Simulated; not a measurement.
# Charge state −2 of V_Ga-H in GaN (P6_3mc), part 2 of 2

One charge state (−2) of a complex in GaN (P6_3mc), run in a cell of 72 host atoms with 1 Ga taken out and 1 H put in.

Plane-wave PAW DFT, r2SCAN and HSE06; relaxation and single points of a defect supercell at fixed charge in a uniform background.

So far. Step 2 (Relaxation, r2SCAN): Neighbours of the added atoms: H72: N42 1.03, Ga41 2.44, Ga40 2.48 Å.

## 3. Single point

Level of this step: plane-wave PAW DFT, r2SCAN; single point of a supercell at fixed charge in a uniform background; PAW set soft_1.

The relaxed structure is kept and the sampling changed to a 2×2×2 shifted mesh. This run also reports how far each state near the gap is spread, and the spin density at the nuclei.

The sampling is now a 2×2×2 shifted mesh.

Input file qm2_M2.semi/input.yaml:

```yaml
crystal:
  checkpoint: "../qm2_M2.relax.run"
  host: checkpoint
total_charge: -2
basis:
  ecutwfc: 500
  xc_grid: 2
hamiltonian:
  xc: r2scan
  pseudopotentials: { kind: paw, paw: { folder: soft_1 } }
kpoints:
  mp_grid: { grid: [2, 2, 2], shift: [0.5, 0.5, 0.5] }
magnetization:
  spin_polarized: true
  initial_magnetization: 2
  spin_locking: { lock_magnetization: hard }
scf:
  occupations: { method: fixed }
  max_iter: 100
output:
  forces: true
  charged_corrections:
    epsilon: [5.83, 5.83, 6.02]
    static_epsilon: [10.1, 10.1, 11.19]
    defect_position: [0.444444, 0.555556, 0.499553]
  eigenvalues: true
  eigenstates: { localisation: true }
  efg: {}
checkpoint:
  read: "../qm2_M2.relax.run"
  write: "../qm2_M2.semi.run"
  compress: false
  write_wavefunctions: false
  write_every: 100000
```

Run with:

```bash
$ dft run input.yaml --threads 32 --pin off --max-ram 84787MiB --backend cuda --events-out ev --progress --plain --runs-dir out --max-vram 78GiB
```

Numbers of over 12 decimals in the logs are rounded to 6 here.

The log of the run:

```text
[...]
crystal.checkpoint: the structure is that of <dir>, a `relax` run, at its step 10: its result, under r2scan at a charge of -2 e; 72 atoms read, 0 with a starting moment; crystal.structure_sha256 for this input is
[...]
device memory: the entry about to start is reckoned to put 25.0 GiB on a device that reports 172.3 GiB free (of which the cap on the GPU budget leaves the run 78.0 GiB)
GPU FFT provider: cuFFT
GPU libraries: cuBLAS 13.8.1, cuFFT 12.4.0, cuSOLVER 12.3.2
GPU matrix products: emulated (plane waves: as basis.precision tells), large ones in fixed point in workspaces of 1.00 GiB
Crystal: 72 atoms, lattice volume = 818.845 Å³
Basis set: ecut = 500 eV, 20899 PW (Γ), exchange–correlation on 144×144×160 points (8 copies of the dense FFT grid, shifted against one another)
Bands: 392, of which v1, the nominal top of the filled ones, is band 319 counted from 1 (318 counted from 0)
Symmetry: 1 space group operations
[...]
k-points: 4 of 8 (time reversal used)
[...]
Stability of the state it starts from, as read at its close in the collinear treatment: not read, because the mixer in use, unlike msr1, does not test its closes by its own steps (another_mixer); its run was given moments
[...]
GPU buffer pool allocated for 414720 grid points (all kernels)
GPU transforms: local potential: pruned to the plane-wave sphere, on 72×72×75; band sums: pruned to the plane-wave sphere, on 72×72×80
[...]
SCF iter  13: F=-146548.202500 eV  HF=-146548.202500 eV  |Δ(HF+E_count)|=   1.23e-8  Δρ=1.08e-6 (↑9.61e-7 ↓1.08e-6)  dr2=1.80e-8  dr2_τ=2.15e-10  dr2_m=8.07e-10  M=2.000 μB ∫|m|=2.153 μB  Hψ=14204
SCF 1 converged in 13 iterations: F = -146548.202500 eV  dr2 = 1.80e-8
[...]
this state was not tested for a lower state beside it, because the mixer in use, unlike msr1, does not test its closes by its own steps (another_mixer; see scf.mixing.algorithm and scf.lower_state_search)
SCF converged after 13 iterations
Magnetization: 2.0000 μB (320.0000 up, 318.0000 down)
Absolute magnetization: 2.1208 μB (∫|ρ↑−ρ↓|, with the PAW one-centre terms)
[...]
Per-site moments (μB) at R_I (Å): [(0.00220647, 0.801294), (0.00187385, 0.774544), (0.016534, 0.800369), [... 6 left out ...]
Free energy (F): -146548.202500 eV
[...]
Internal energy: -146548.202500 eV  (E = F + TS)
E sigma→0 (E₀):  -146548.202500 eV
Fermi energy:    11.525164 (↑ 13.022974, ↓ 9.698047) eV
[...]
--- Forces (eV/Å), atoms counted from 1 ---
  atom   1  Ga     0.00537090     0.01539480     0.00469405
  atom   2  Ga     0.04112117    -0.04448744     0.03450891
  [... 4 atoms left out ...]
  [... 66 more lines of this table ...]
  max |Σ_I F_I| component: 4.82e-3 eV/Å
--- PAW observables at the nuclei: V_zz in 10²¹ V/m², potentials from the cell's mean, atoms counted from 1 ---
  [... 2 lines on atoms farther from the defect left out ...]
  atom   2  Ga V_zz =    -5.483379   η = 0.1415   by run symmetry: allowed
            electrostatic potential = -4135.102275 V   contact ρ = 191346.213411 e/Å³   contact ρ_s (e/Å³): all electrons +0.311986, valence +0.308372
  [...]
F Makov-Payne    = n/a  (the rows are of the electrons' constant alone; dft place-levels tells what screens the charge)
[...]
--- Band table (eV; the first three rows and the last of 8) ---
[...]
```

Run time: 9.3 s. Hardware: 1 × NVIDIA GB200 with 32 threads of Arm Neoverse V2, shared host; peak memory 2.5 GiB.

The column dr2 measures how far the density is from self-consistency, as an energy; F and HF (Harris–Foulkes) agree once it is small.

Under r2SCAN at a 2×2×2 shifted mesh the largest force component on this structure is 0.11 eV/Å, so it isn't at rest in these settings.

From eigenstates.tsv, first k-point; energies on the run's zero. The participation number counts the atoms that a state is spread over, of 72; bands count from 0.

```
spin  band  energy (eV)  occupation  participation  largest share on  share
down   312        8.586        1.00           45.3               N32   0.04
down   313        8.614        1.00           37.6               N39   0.06
down   314        8.760        1.00           41.7               N11   0.06
down   315        8.852        1.00           42.1               N39   0.05
down   316        9.101        1.00           10.0               N11   0.23
down   317        9.675        1.00            5.0               N39   0.38
down   318       10.054        0.00            4.0               N34   0.46
down   319       13.100        0.00           68.1               N24   0.02
down   320       13.854        0.00           60.6               N62   0.03
down   321       13.942        0.00           60.5               N35   0.03
down   322       14.129        0.00           64.3              Ga25   0.02
  up   314        8.575        1.00           40.7               N39   0.06
  up   315        8.707        1.00           39.1               N11   0.08
  up   316        8.815        1.00           37.2               N11   0.09
  up   317        8.998        1.00            8.8               N11   0.30
  up   318        9.404        1.00            3.6               N39   0.51
  up   319       13.023        1.00           68.2               N24   0.02
  up   320       13.777        0.00           60.1               N62   0.02
  up   321       13.863        0.00           60.0               N35   0.03
  up   322       14.081        0.00           63.7              Ga25   0.02
  up   323       14.118        0.00           62.5              Ga69   0.02
  up   324       14.224        0.00           66.2                N4   0.02
```

Under r2SCAN at the first k-point of a 2×2×2 shifted mesh, the highest filled state is spin up, spread over 68 of 72 atoms, and the lowest empty one, 2.97 eV below it, is spin down, spread over 4 of 72 atoms.

The largest moments in the atoms' spheres: N34 0.42, N11 0.19, N58 0.09, N39 0.07, N27 0.04, N35 0.03 μB.

Isotropic hyperfine couplings from the contact spin densities (Fermi contact term with core polarisation, no dipolar part), the largest:

```
atom  isotope  distance from the centre (Å)  contact spin density (e/Å³)  A (MHz)
Ga64     69Ga                          4.50                        0.851     67.8
Ga53     69Ga                          7.56                        0.841     67.1
Ga48     69Ga                          5.50                        0.824     65.7
Ga25     69Ga                          5.51                        0.807     64.3
Ga17     69Ga                          4.49                        0.802     64.0
Ga22     69Ga                          7.56                        0.797     63.6
Ga68     69Ga                          4.50                        0.794     63.3
 Ga1     69Ga                          4.50                        0.769     61.3
Ga21     69Ga                          4.49                        0.766     61.0
 Ga5     69Ga                          4.49                        0.749     59.7
```

## 4. Relaxation, HSE06

A change of functional changes the forces, most of all where a carrier localises, so the structure is relaxed again under HSE06.

The sampling is now one point at (¼, ¼, ¼).

Input file qm2_M2.hrelax/input.yaml:

```yaml
crystal:
  checkpoint: "../qm2_M2.relax.run"
  host: checkpoint
total_charge: -2
basis:
  ecutwfc: 420
  xc_grid: 2
hamiltonian:
  xc: hse06
  pseudopotentials: { kind: paw, paw: { folder: soft_1 } }
kpoints:
  mp_grid: { grid: [1, 1, 1], shift: [0.25, 0.25, 0.25] }
magnetization:
  spin_polarized: true
  initial_magnetization: 2
  spin_locking: { lock_magnetization: hard }
scf:
  occupations: { method: fixed }
  max_iter: 100
output:
  forces: true
  charged_corrections:
    epsilon: [5.83, 5.83, 6.02]
    static_epsilon: [10.1, 10.1, 11.19]
    defect_position: [0.444444, 0.555556, 0.499553]
relax:
  f_tol: 0.03
  max_steps: 40
  escape_saddle: false
checkpoint:
  write: "../qm2_M2.hrelax.run"
  compress: false
  write_wavefunctions: true
  write_every: 100000
```

The log of the run:

```text
[...]
Warning: kpoints.mp_grid.shift: disabling space-group detection — at a shift other than 0 and half a step a hybrid functional's run that is held to the crystal's symmetry can end above its lowest state, and by default nothing tells of it, so the full k-mesh [...]
[...]
exact exchange: scf.exx.singularity resolves to wigner_seitz, which cuts the screened interaction at the faces of the exchange supercell's Wigner-Seitz cell, so that each pair interacts once, at the shortest of its separations (the periodic images that this [...]
[...]
davidson cushion auto → on  (no smearing: the cushion is to keep the highest requested band from converging to the state above it; pin scf.eigensolver.cushion to override)
[...]
Crystal: 72 atoms, lattice volume = 818.845 Å³
Basis set: ecut = 420 eV, 15995 PW (Γ), exchange–correlation on 128×128×144 points (8 copies of the dense FFT grid, shifted against one another)
[...]
Free energy (F): -146268.703958 eV
Frozen-core exchange: fock
[...]
Internal energy: -146268.703958 eV  (E = F + TS)
E sigma→0 (E₀):  -146268.703958 eV
Fermi energy:    11.800126 (↑ 13.052023, ↓ 9.118589) eV
[...]
--- Forces (eV/Å), atoms counted from 1 ---
  atom   1  Ga    -0.00189151     0.00205528     0.00288542
  atom   2  Ga    -0.00052110     0.01546688    -0.00579047
  [... 4 atoms left out ...]
  [... 66 more lines of this table ...]
  max |Σ_I F_I| component: 4.16e-5 eV/Å
[...]
--- Band table (eV) ---
[...]
guard bands above this table: 36 of the run's 392 bands. The solve was not asked for them (output.publish_guard_bands: true or output.eigenvalues: true publishes all)
--- Relaxed structure (5 steps of the walk, 5 accepted, 0 SCFs on fresh bases) ---
  F+E_penalty+E_count = -146268.70395794 eV   max|allowed force component| = 1.565e-2 eV/Å
  atoms:
    - { symbol: Ga, position: [0.221705, 0.111144, 0.249606], spin: 0.0 }
    - { symbol: Ga, position: [0.114121, 0.228215, 0.498617], spin: 0.0 }
    [... 4 atoms left out ...]
  [... 66 more lines of this table ...]
[key lines of the parts left out:]
Magnetization: 2.0000 μB (320.0000 up, 318.0000 down)
```

Elapsed: 50 s, on 1 × NVIDIA GB200 with 32 threads; peak memory 2.8 GiB; 3.6 min of CPU time.

Relaxation path:

```
step  energy less that of the first step (eV)  largest force component (eV/Å)
   1                                   0.0000                          0.4778
   2                                  -0.0290                          0.3042
   3                                  -0.0384                          0.1339
   4                                  -0.0417                          0.0175
   5                                  -0.0417                          0.0157
```

The atoms that moved most (Å):

```
atom      dx      dy      dz  length
 N34   0.035  -0.025  -0.018   0.047
Ga33  -0.004   0.001  -0.039   0.039
 N11   0.032   0.014   0.007   0.036
Ga26  -0.007  -0.032   0.012   0.035
Ga57   0.027   0.014   0.012   0.032
 H72  -0.031   0.006   0.001   0.032
Ga10   0.013  -0.014  -0.010   0.022
 Ga2  -0.004   0.015  -0.004   0.016
```

The largest force component ends at 0.0156 eV/Å, within the tolerance of 0.03 eV/Å. The energy fell by 0.04 eV.

Neighbours of the ideal centre at the end:

```
atom  distance (Å)
 H72         0.964
 N42         1.989
 N39         2.036
 N11         2.045
 N34         2.185
Ga13         3.102
Ga10         3.131
 Ga2         3.140
Ga36         3.141
Ga44         3.150
 Ga9         3.151
Ga65         3.183
Ga40         3.183
Ga41         3.186
```

Neighbours of the added atoms: H72: N42 1.03, Ga41 2.42, Ga40 2.48 Å.

## 5. Single point on the relaxed structure

This run also reports how far each state near the gap is spread, and the spin density at the nuclei.

Input file qm2_M2.hyb/input.yaml:

```yaml
crystal:
  checkpoint: "../qm2_M2.hrelax.run"
  host: checkpoint
total_charge: -2
basis:
  ecutwfc: 420
  xc_grid: 2
hamiltonian:
  xc: hse06
  pseudopotentials: { kind: paw, paw: { folder: soft_1 } }
kpoints:
  mp_grid: { grid: [1, 1, 1], shift: [0.25, 0.25, 0.25] }
magnetization:
  spin_polarized: true
  initial_magnetization: 2
  spin_locking: { lock_magnetization: hard }
scf:
  occupations: { method: fixed }
  max_iter: 100
output:
  forces: true
  charged_corrections:
    epsilon: [5.83, 5.83, 6.02]
    static_epsilon: [10.1, 10.1, 11.19]
    defect_position: [0.444444, 0.555556, 0.499553]
  eigenvalues: true
  eigenstates: { localisation: true }
  efg: {}
checkpoint:
  read: "../qm2_M2.hrelax.run"
  write: "../qm2_M2.hyb.run"
  compress: false
  write_wavefunctions: false
  write_every: 100000
```

The log of the run:

```text
[...]
Warning: checkpoint.read: spin seed differs: saved <digest>, current <digest>; [...]
[...]
Crystal: 72 atoms, lattice volume = 818.845 Å³
Basis set: ecut = 420 eV, 15995 PW (Γ), exchange–correlation on 128×128×144 points (8 copies of the dense FFT grid, shifted against one another)
Bands: 392, of which v1, the nominal top of the filled ones, is band 319 counted from 1 (318 counted from 0)
Symmetry: 1 space group operations
k-points: 1
[...]
Exchange kernel: α = 0.2500, screened, ω = 0.2079 Å⁻¹, Wigner–Seitz truncation, v(0) = 874.4011 eV·Å³, q-mesh 1×1×1, nearest image of the exchange supercell L = 9.55 Å, pair-density grid 45×45×48, without the augmentation charges, whose exchange is taken in [...]
Frozen-core exchange: fock
[...]
Magnetization: 2.0000 μB (320.0000 up, 318.0000 down)
Absolute magnetization: 2.1406 μB (∫|ρ↑−ρ↓|, with the PAW one-centre terms)
[...]
Per-site moments (μB) at R_I (Å): [(0.00211602, 0.800264), (0.00139603, 0.771455), (0.014257, 0.796116), [... 6 left out ...]
Free energy (F): -146268.703958 eV
[...]
Internal energy: -146268.703958 eV  (E = F + TS)
E sigma→0 (E₀):  -146268.703958 eV
Fermi energy:    11.800116 (↑ 13.052023, ↓ 9.118593) eV
[...]
--- Forces (eV/Å), atoms counted from 1 ---
  atom   1  Ga    -0.00189085     0.00205759     0.00288280
  atom   2  Ga    -0.00052395     0.01549278    -0.00579510
  [... 4 atoms left out ...]
  [... 66 more lines of this table ...]
  max |Σ_I F_I| component: 4.08e-5 eV/Å
[...]
atom   2  Ga V_zz =    -6.672883   η = 0.0291   by run symmetry: not_imposed
[...]
--- Band table (eV) ---
[...]
```

Elapsed: 15 s, on 1 × NVIDIA GB200 with 32 threads; peak memory 2.8 GiB; 3 min of CPU time.

Under HSE06 at one point at (¼, ¼, ¼), the highest filled state is spin up, spread over 68 of 72 atoms, and the lowest empty one, 2.50 eV below it, is spin down, spread over 2 of 72 atoms.

The largest moments in the atoms' spheres: N34 0.60, N58 0.07, N11 0.06, N27 0.04, N39 0.03, N59 0.02 μB.

Isotropic hyperfine couplings from the contact spin densities (Fermi contact term with core polarisation, no dipolar part), the largest:

```
atom  isotope  distance from the centre (Å)  contact spin density (e/Å³)  A (MHz)
Ga64     69Ga                          4.50                        0.851     67.9
Ga22     69Ga                          7.56                        0.761     60.7
Ga48     69Ga                          5.50                        0.745     59.4
Ga53     69Ga                          7.56                        0.739     58.9
Ga25     69Ga                          5.51                        0.710     56.6
```

From the caveats of place-levels on the HSE06 run of this state at one point at (¼, ¼, ¼), each cut to its opening words:

- charge −2 (2 μB): how wide its charge is, is not read beside other atoms or cores, and a band state would take no correction
- charge −2 (2 μB): its moments are held at its close (magnetization.spin_locking), by a field of 1.252 eV a Bohr magneton, and its energy and levels are of the state that this [...]
- charge −2 (2 μB): flagged: gap may close across zone
- charge −2 (2 μB): flagged: stability check not made

## 6. Results

```json
{
  "charge": "−2",
  "total moment": "2.00 μB, locked in the input",
  "energy over the lowest state of this charge, uncorrected": "3.38 eV",
  "energy gained in the first finished relaxation of this state as set up": "2.07 eV, from the start as set up",
  "largest displacement from the places given at the start (HSE06)": "0.24 Å, counted against the far atoms",
  "atoms nearest to the centre (HSE06)": "H 0.96, N 1.99, N 2.04, N 2.05, N 2.18, Ga 3.10, Ga 3.13, Ga 3.14, Ga 3.14, Ga 3.15, Ga 3.15 Å",
  "correction by place-levels, image charge and alignment (HSE06)": "1.24 eV",
  "highest filled state at the first k-point (r2SCAN, 2×2×2 shifted mesh)": "spin up, spread over 68 of 72 atoms",
  "lowest empty state at the first k-point (r2SCAN, 2×2×2 shifted mesh)": "2.97 eV below it, spin down, spread over 4 of 72 atoms",
  "largest moment in an atom's sphere (r2SCAN, 2×2×2 shifted mesh)": "0.42 μB on N34, 2.1 Å from the centre",
  "highest filled state at the first k-point (HSE06, one point at (¼, ¼, ¼))": "spin up, spread over 68 of 72 atoms",
  "lowest empty state at the first k-point (HSE06, one point at (¼, ¼, ¼))": "2.50 eV below it, spin down, spread over 2 of 72 atoms",
  "largest moment in an atom's sphere (HSE06, one point at (¼, ¼, ¼))": "0.60 μB on N34, 2.2 Å from the centre",
  "largest contact hyperfine coupling (HSE06, one point at (¼, ¼, ¼))": "68 MHz (69Ga, Ga64)"
}
```

At charge −2 the cell relaxes by 2.07 eV from its start (a figure that depends in part on that start) in its first finished relaxation; after the last one (HSE06) atoms stand up to 0.24 Å from the places given at the start; at the first k-point (r2SCAN, 2×2×2 shifted mesh) the highest filled state is spread over 68 of 72 atoms and the lowest empty one lies 2.97 eV below it. place-levels (HSE06) holds charge −2 at 0 μB (lowest) and 2 μB (3.23 eV over the lowest), and puts (−1/−2) at 1.81 eV above the valence top, with a gap of 3.20 eV. Another run of this charge, with another spin or start, lies 3.38 eV lower under HSE06 at one point at (¼, ¼, ¼), so this is not the ground state. The energy fell by 2.068 eV from the randomly displaced start; against the sites as typed, N34 ends farthest off, by 0.19 Å, once the mean shift is taken out. Under r2SCAN at a 2×2×2 shifted mesh the largest force component on this structure is 0.11 eV/Å, so it isn't at rest in these settings. Under HSE06, first to last step the energy falls by 0.042 eV; the largest move, 0.047 Å, is that of N34. Keep in mind (HSE06 results): one k-point off the zone centre stands for the whole zone.

[Logs are printed without paths, hosts, clocks, repeated set-up lines and the standing remarks that a program may print on its own settings, such as how far it seeks lower states.]

[Hosts, paths, dates, database ids (printed as entryN), source tags and the programs' standing remarks are cut or masked in the printed files.]

[A defect's name tells the site on which it was built; relaxed atoms can leave that site.]

[For some hosts the program warned that the k-mesh of the response run may be too coarse for force constants and the static dielectric constant; such warnings are not shown here.]
